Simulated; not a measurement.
# SnSe2: the band gap under zero-point and thermal motion

Wanted: the zero-point renormalisation and temperature dependence of the gap of SnSe2. The cell was relaxed beforehand at this level; its volume lies 0.7 % over that of the starting entry.

Method: DFT PBEsol, scalar-relativistic, plane waves, PAW.

Most raw output is cut from this account.

In doubt: the program warns that the response may not be converged on this k-mesh (step 4), which bears on the force constants and all frequencies.

### 1. Set-up

The structure is trigonal, space group P-3m1 (No. 164). The conventional cell has a = 3.819 Å, b = 3.819 Å, c = 6.156 Å, α = 90.00°, β = 90.00°, γ = 120.00°. Nearest to Sn lie 6 Se at 2.72 Å. Nearest to Se lie 3 Sn at 2.72 Å. Farther neighbours and most contacts between anions are not listed.

Structure file:

```cif
data_structure
_symmetry_space_group_name_H-M 'P-3m1'
_symmetry_Int_Tables_number 164
_cell_length_a 3.8186
_cell_length_b 3.8186
_cell_length_c 6.1558
_cell_angle_alpha 90.000
_cell_angle_beta 90.000
_cell_angle_gamma 120.000
_cell_volume 77.74
loop_
_atom_site_label
_atom_site_type_symbol
_atom_site_symmetry_multiplicity
_atom_site_Wyckoff_symbol
_atom_site_fract_x
_atom_site_fract_y
_atom_site_fract_z
_atom_site_occupancy
Sn1 Sn 1 a 0.00000 0.00000 0.00000 1
Se1 Se 2 d 0.33333 0.66667 0.25769 1
```

### 2. Tighter thresholds

The runs that follow take small differences, which need a base closer to rest than an ordinary relaxation gives.

input.yaml

```yaml
crystal:
  lattice:
    - [3.8186463827, 0.0, 0.0]
    - [-1.9093231914, 3.3070447755, 0.0]
    - [0.0, 0.0, 6.155821449]
  atoms:
    - { symbol: Sn, position: [0.0, 0.0, 0.0] }
    - { symbol: Se, position: [0.3333333333, 0.6666666667, 0.2576911849] }
    - { symbol: Se, position: [0.6666666667, 0.3333333333, 0.7423088151] }
kpoints:
  mp_grid: { grid: [12, 12, 6] }
hamiltonian:
  xc: pbesol
scf:
  occupations: { method: fixed }
output:
  forces: true
  stress: true
  eigenvalues: true
relax:
  adjacent_minimum: "off"
  f_tol: 0.001
  max_steps: 60
  cell: { stress_tol: 0.01 }
```

Run with:

```
$ dft run input.yaml --threads 16 --pin off --max-ram 61440MiB --backend cuda --events-out ev --progress --plain --runs-dir out
```

Run time: 3.9 s. Hardware: 1 × NVIDIA GB200 with 16 threads of Arm Neoverse V2, shared host; peak memory 1.1 GiB.

Little changed from the start: no atom moved by 0.005 Å and no cell edge by 0.1 %.

This step gave:

| Item | Value |
| --- | --- |
| free energy | -16799.2210 eV |
| pressure | 6.12e-4 GPa |
| energy per atom | -5599.7403 eV |
| volume per atom | 25.90 Å³ |
| VBM k | 0.08333, 0.08333, 0 |
| CBM k | 0, 0.4167, 0.3333 |
| gap on the ground-state mesh | 0.4944 eV |
| direct gap on the ground-state mesh | 0.9966 eV |

### 3. Effective masses

The curvature is taken from levels at small steps around each extremum, in 13 directions and at two step lengths.

input.yaml

```yaml
crystal:
  lattice:
    - [3.8178116387, 0.0, 0.0]
    - [-1.9089058194, 3.3063218659, 0.0]
    - [0.0, 0.0, 6.1563051943]
  atoms:
    - { symbol: Sn, position: [0.0, 0.0, 0.0] }
    - { symbol: Se, position: [0.3333333333, 0.6666666667, 0.2577212256] }
    - { symbol: Se, position: [0.6666666667, 0.3333333333, 0.7422787744] }
kpoints:
  mp_grid: { grid: [12, 12, 6] }
hamiltonian:
  xc: pbesol
scf:
  occupations: { method: gaussian, width: 0.01 }
  n_extra_bands: 9
output:
  eigenvalues: true
  eigenstates:
    kpoints:
      - [0.0, 0.451456404, 0.343282495]
      - [0.004860989, 0.44902591, 0.343282495]
      - [0.0, 0.455666144, 0.343282495]
      - [0.0, 0.451456404, 0.351120946]
      - [0.003437238, 0.45271452, 0.343282495]
      - [0.003437238, 0.446761049, 0.343282495]
      - [0.003437238, 0.449737785, 0.348825117]
      - [0.003437238, 0.449737785, 0.337739873]
      [... 204 more points cut here ...]
checkpoint:
  read: start.run
  write: ck
  compress: false
  write_wavefunctions: false
  write_every: 100000
```

It took 1.8 s on 1 × NVIDIA GB200 with 16 threads; peak memory 1.1 GiB.

This step gave:

| Property | Result |
| --- | --- |
| gap | 0.4664 eV |
| least direct gap at the extrema | 0.9966 eV |

Principal masses from central differences at 0.008 and 0.03 1/Å; none where several bands meet, where no mass tensor could be fitted or where the gap at the point is too small for a parabola. Band extrema:

```
      band          point      k1      k2      k3  valleys in the zone  degeneracy  E - E_VBM (eV)  direct gap there (eV)  m1 (m_e)  m2 (m_e)  m3 (m_e)  DOS mass of one valley (m_e)  conductivity mass (m_e)  non-parabolicity (1/eV)
conduction  (0,0.45,0.34)       0  0.4515  0.3433                    6           1          0.4664                  1.125     0.181     0.281     0.615                         0.315                     0.28                        -
conduction        (0,0,0)       0       0       0                    1           1          0.8532                 0.9966    0.0924    0.0924       0.1                         0.095                   0.0949                     0.74
conduction  (0.33,0.33,0)  0.3333  0.3333       0                    2           1           1.007                  2.738     0.365      0.66      0.66                         0.542                     0.52                        -
   valence  (0.08,0.08,0)  0.0808  0.0808       0                    6           1               0                  2.043     0.354      1.59      1.94                          1.03                    0.757                        -
```

Cartesian directions of the cell. Directional masses, by row:

```
      band          point  branch from the edge  offset from the edge (eV)  m along 100 (m_e)  m along 010 (m_e)  m along 001 (m_e)  m along 110 (m_e)  m along 101 (m_e)  m along 011 (m_e)  m along 111 (m_e)
conduction  (0,0.45,0.34)                     1                          0              0.181              0.615              0.281              0.279               0.22              0.389              0.281
conduction        (0,0,0)                     1                          0             0.0925             0.0925                0.1             0.0925             0.0962             0.0962             0.0949
conduction  (0.33,0.33,0)                     1                          0              0.661              0.661              0.366              0.661               0.47               0.47               0.52
   valence  (0.08,0.08,0)                     1                          0               1.32               1.49              0.394               1.57               1.01              0.504              0.921
```

The refined gap is 0.466 eV, 28 meV under the value on the ground-state mesh, which misses an extremum.

### 4. Zone-centre phonons and dielectric response

The response to fields and displacements at Γ gives ε∞, the Born charges and the optical modes.

input.yaml, the sections that differ from step 3:

```yaml
scf:
  occupations: { method: fixed }
output:
  eigenvalues: true
phonons:
  method: dfpt
  dielectric: true
  rigid_motions: translations
# crystal, kpoints, hamiltonian: as in step 3
# checkpoint: removed
```

Elapsed: 23 s, on 1 × NVIDIA GB200 with 16 threads; peak memory 5.6 GiB; 2.6 min of CPU time.

This step gave:

```
point group : -3m
```

ε∞:

```
12.62  0.00  0.00
 0.00 12.62  0.00
 0.00  0.00 10.75
```

ε₀ (ions relaxed, fixed cell):

```
24.47  0.00  0.00
 0.00 24.47  0.00
 0.00  0.00 11.46
```

Born charge (rows field, columns displacement) (e), principal values of the symmetric part by kind of site:

```
atom  atoms with these values    low  middle   high   mean
 Sn1                        1   2.13    5.13   5.13   4.13
 Se2                        2  -2.57   -2.57  -1.06  -2.06
```

In full for Sn1:

```
5.13 0.00 0.00
0.00 5.13 0.00
0.00 0.00 2.13
```

Transverse modes. Lines of the infrared spectrum (strongest = 100):

```
position (cm⁻¹)  label  IR intensity ((D/A)^2/amu), degenerate modes summed, relative
            119     Eg                                                            0.0
            144     Eu                                                            100
            180    A1g                                                            0.0
            244    A2u                                                            8.6
```

No LO-TO term; unit eigenvectors of the mass-weighted matrix. The modes at Γ (shares of kinetic energy by element, %):

```
mode  frequency (cm⁻¹)  symmetry  Sn %  Se %
   1               0.0         -    43    57
   2               0.0         -    43    57
   3               0.0         -    43    57
   4             118.6        Eg     0   100
   5             118.6        Eg     0   100
   6             144.1        Eu    57    43
   7             144.1        Eu    57    43
   8             179.9       A1g     0   100
   9             243.9       A2u    57    43
```

Displacements in mode 4 (118.6 cm⁻¹), the largest set to 1:
```
Sn1  0.00  0.00  0.00
Se2 -0.09  1.00  0.00
Se3  0.09 -1.00  0.00
```

Displacements in mode 9 (243.9 cm⁻¹), the largest set to 1:
```
Sn1  0.00  0.00  1.00
Se2  0.00  0.00 -0.75
Se3  0.00  0.00 -0.75
```

The ions raise the dielectric constant from 12.0 to 20.1, as means over the axes. At Γ itself the modes leave out the LO-TO term; with it the longitudinal polar modes lie above their transverse partners. The program warns that the force constants are not converged on this k-mesh, which bears on the modes and on the static constant.

### 5. Phonons, q mesh 2×2×1

input.yaml, the sections that differ from step 4:

```yaml
phonons:
  method: dfpt
  qmesh: [2, 2, 1]
  temperatures: { t_max: 1000, t_step: 50 }
  qpath:
    path:
      - [[0.0, 0.0, 0.0], [0.5, 0.0, 0.0], [0.33333333, 0.33333333, 0.0], [0.0, 0.0, 0.0], [0.0, 0.0, 0.5], [0.5, 0.0, 0.5], [0.33333333, 0.33333333, 0.5], [0.0, 0.0, 0.5]]
      - [[0.5, 0.0, 0.5], [0.5, 0.0, 0.0]]
      - [[0.33333333, 0.33333333, 0.0], [0.33333333, 0.33333333, 0.5]]
    npoints: 10
# crystal, kpoints, hamiltonian, scf, output: as in step 4
```

Run time: 3.8 s. Hardware: 1 × NVIDIA GB200 with 16 threads; peak memory 2.5 GiB.

This step gave:

* lowest frequency on the path: -3.737 cm⁻¹
* zero point energy: 0.07264 eV/cell
* unstable on mesh: no
* share of imaginary modes: 5.00e-4
* highest frequency on the path or at a solved wavevector: 250 cm⁻¹
* mean frequency: 130.3 cm⁻¹
* Debye temperature (second moment): 261 K, from the second moment of the spectrum
* logarithmic mean frequency: 116.2 cm⁻¹

No LO-TO term. The phonon branches at the labelled points (cm⁻¹):

```
    point  branch 1  branch 2  branch 3  branch 4  branch 5  branch 6  branch 7  branch 8  branch 9
        Γ         0         0         0       119       119       144       144       180       244
  halfway        26        41        90       112       140       151       155       189       217
        M        55        70       100       122       146       157       169       171       217
  halfway        35        93       116       122       138       156       169       177       208
        K         9       118       118       133       133       152       166       191       191
  halfway        24        58        96       120       133       154       159       194       208
        Γ         0         0         0       119       119       144       144       180       244
  halfway        33        33        41       107       107       149       149       170       247
        A        51        51        61        94        94       153       153       160       250
  halfway        45        60        97       110       134       139       152       187       224
        L        41        73       118       128       142       146       162       172       221
  halfway        64        72       112       131       139       151       170       174       210
        H        56       104       104       122       149       149       180       187       187
  halfway        58        67        87       122       137       139       153       192       216
        A        51        51        61        94        94       153       153       160       250
jump to L        41        73       118       128       142       146       162       172       221
  halfway        54        64       115       118       153       153       155       175       219
        M        55        70       100       122       146       157       169       171       217
jump to K         9       118       118       133       133       152       166       191       191
  halfway        38       109       109       136       142       142       175       189       189
        H        56       104       104       122       149       149       180       187       187
```

The phonon density of states has structure finer than the step of the table below, so its rows give means over 10 cm⁻¹, whole bins alone (the curve runs from -5 to 251 cm⁻¹). Peaks (cm⁻¹: height): 57.0: 0.0521, 117.0: 0.0886, 151.0: 0.148, 187.0: 0.0601, 215.0: 0.0522.

Tetrahedra on 20 20 10, mean over bins of 2 cm⁻¹. The phonon density of states by wavenumber; means over each step:

```
wavenumber (cm⁻¹)  phonon density of states (1/cm⁻¹/cell)
                0                                  5.2e-4
               10                                 0.00208
               20                                 0.00846
               30                                  0.0200
               40                                  0.0323
               50                                  0.0463
               60                                  0.0449
               70                                  0.0296
               80                                  0.0175
               90                                  0.0189
              100                                  0.0368
              110                                  0.0601
              120                                  0.0625
              130                                  0.0446
              140                                  0.0787
              150                                   0.126
              160                                  0.0416
              170                                  0.0393
              180                                  0.0431
              190                                  0.0463
              200                                  0.0207
              210                                  0.0368
              220                                  0.0251
              230                                 0.00866
              240                                 0.00714
```

### 6. The crystal at rest, 12 atoms

The undisplaced cell with the same mesh and settings, so that errors cancel in the differences.

System of this step: SnSe2. The structure is trigonal, space group P-3m1 (No. 164). The conventional cell has a = 3.818 Å, b = 3.818 Å, c = 6.156 Å, α = 90.00°, β = 90.00°, γ = 120.00°. Sn has 6 Se at 2.72 Å nearest. Nearest to Se lie 3 Sn at 2.72 Å. Farther neighbours and most contacts between anions are not listed.

input.yaml

```yaml
crystal:
  lattice:
    - [7.6356232773, 1.0e-10, 0.0]
    - [-3.8178116387, 6.6126437318, 0.0]
    - [0.0, 0.0, 6.1563051943]
  atoms:
    - { symbol: Sn, position: [0.0, 0.0, 0.0] }
    - { symbol: Sn, position: [0.5, 0.0, 0.0] }
    - { symbol: Sn, position: [0.0, 0.5, 0.0] }
    - { symbol: Sn, position: [0.5, 0.5, 0.0] }
    - { symbol: Se, position: [0.1666666667, 0.3333333333, 0.2577212256] }
    - { symbol: Se, position: [0.6666666667, 0.3333333333, 0.2577212256] }
    - { symbol: Se, position: [0.1666666667, 0.8333333333, 0.2577212256] }
    - { symbol: Se, position: [0.6666666667, 0.8333333333, 0.2577212256] }
    - { symbol: Se, position: [0.3333333333, 0.1666666667, 0.7422787744] }
    - { symbol: Se, position: [0.8333333333, 0.1666666667, 0.7422787744] }
    - { symbol: Se, position: [0.3333333333, 0.6666666667, 0.7422787744] }
    - { symbol: Se, position: [0.8333333333, 0.6666666667, 0.7422787744] }
kpoints:
  mp_grid: { grid: [3, 3, 3] }
hamiltonian:
  xc: pbesol
scf:
  occupations: { method: gaussian, width: 0.01 }
  n_extra_bands: 8
output:
  stress: true
  eigenvalues: true
  eigenstates:
    kpoints:
      - [0.676848914, 0.161552431, 0.99998436]
      - [0.838401346, 0.838447569, 0.99998436]
      - [0.838401346, 0.323151086, 1.564e-05]
      - [0.097087192, 0.902912808, 0.656717505]
      - [1.0, 0.097087192, 0.656717505]
      - [0.097087192, 0.0, 0.343282495]
```

Run time: 1.5 s. Hardware: 1 × NVIDIA GB200 with 16 threads; peak memory 1.1 GiB.

This step gave:

- free energy: -67196.7936 eV
- pressure: 0.06786 GPa
- energy per atom: -5599.7328 eV

From the run's Fermi level; bands 1 to 92 are filled. Levels at the listed points:

```
    k1      k2      k3  band 90 (eV)  band 91 (eV)  band 92 (eV)  band 93 (eV)  band 94 (eV)  band 95 (eV)
0.6768  0.1616       1       -0.7234       -0.7082       -0.2156         1.062         1.164         1.164
0.8384  0.8384       1       -0.7234       -0.7082       -0.2156         1.062         1.164         1.164
0.8384  0.3232       0       -0.7234       -0.7082       -0.2156         1.062         1.164         1.164
0.0971  0.9029  0.6567       -0.8031       -0.6357       -0.3412        0.2472        0.4947        0.4947
     1  0.0971  0.6567       -0.8031       -0.6357       -0.3412        0.2472        0.4947        0.4947
0.0971       0  0.3433       -0.8031       -0.6357       -0.3412        0.2472        0.4947        0.4947
```

The run ends at a pressure of 0.07 GPa.

### 7. Displaced supercell, sign 1

All modes are displaced at once by their r.m.s. amplitudes at 0 K with random signs.

input.yaml, the sections that differ from step 6:

```yaml
crystal:
  lattice:
    - [7.6356232773, 1.0e-10, 0.0]
    - [-3.8178116387, 6.6126437318, 0.0]
    - [0.0, 0.0, 6.1563051943]
  atoms:
    - { symbol: Sn, position: [-0.0038918157, -0.003971562, 0.0062265263] }
    - { symbol: Sn, position: [0.4948058128, 0.0002973247, -0.0120185004] }
    - { symbol: Sn, position: [0.0049104799, 0.5046012766, -0.0087482035] }
    - { symbol: Sn, position: [0.4940790727, 0.493151354, 0.00861692] }
    - { symbol: Se, position: [0.1759017327, 0.3354600537, 0.2588661521] }
    - { symbol: Se, position: [0.6783997853, 0.3452432594, 0.2650217712] }
    - { symbol: Se, position: [0.1620976374, 0.8317143997, 0.2617669649] }
    - { symbol: Se, position: [0.6592891216, 0.8371257557, 0.257595519] }
    - { symbol: Se, position: [0.3371888981, 0.1724246974, 0.7399293119] }
    - { symbol: Se, position: [0.839317878, 0.1699566684, 0.7425965305] }
    - { symbol: Se, position: [0.3305877112, 0.659340775, 0.7412891291] }
    - { symbol: Se, position: [0.8323943211, 0.6576358093, 0.7418385215] }
# kpoints, hamiltonian, scf, output: as in step 6
```

Run time: 1.8 s. Hardware: 1 × NVIDIA GB200 with 16 threads; peak memory 1.2 GiB; 4.8 s of CPU time.

Numbers from this step:

- free energy: -67196.6518 eV
- pressure: -0.1447 GPa
- energy per atom: -5599.7210 eV

From the run's Fermi level; bands 1 to 92 are filled. Levels at the listed points:

```
    k1      k2      k3  band 90 (eV)  band 91 (eV)  band 92 (eV)  band 93 (eV)  band 94 (eV)  band 95 (eV)
0.6768  0.1616       1       -0.6853       -0.5614       -0.1783         1.053         1.087         1.263
0.8384  0.8384       1       -0.7052       -0.6402       -0.1861        0.9928         1.176         1.195
0.8384  0.3232       0       -0.6733       -0.6011       -0.1846        0.9944         1.178         1.208
0.0971  0.9029  0.6567       -0.7293       -0.5859       -0.2637         0.225        0.4727        0.5405
     1  0.0971  0.6567       -0.7359       -0.5505       -0.3154        0.2169        0.3862        0.6018
0.0971       0  0.3433       -0.6993        -0.588       -0.2821        0.2024         0.465        0.5574
```

The run ends at a pressure of -0.14 GPa.

(Continued in part 2 of 3.)

[Launcher and loader lines and one remark on files are left out of these logs.]

[Logs are printed without paths, hosts, clocks, repeated set-up lines and the standing remarks that a program may print on its own settings, such as how far it seeks lower states.]

[Hosts, paths, dates, database ids (printed as entryN), source tags and the programs' standing remarks are cut or masked in the printed files.]
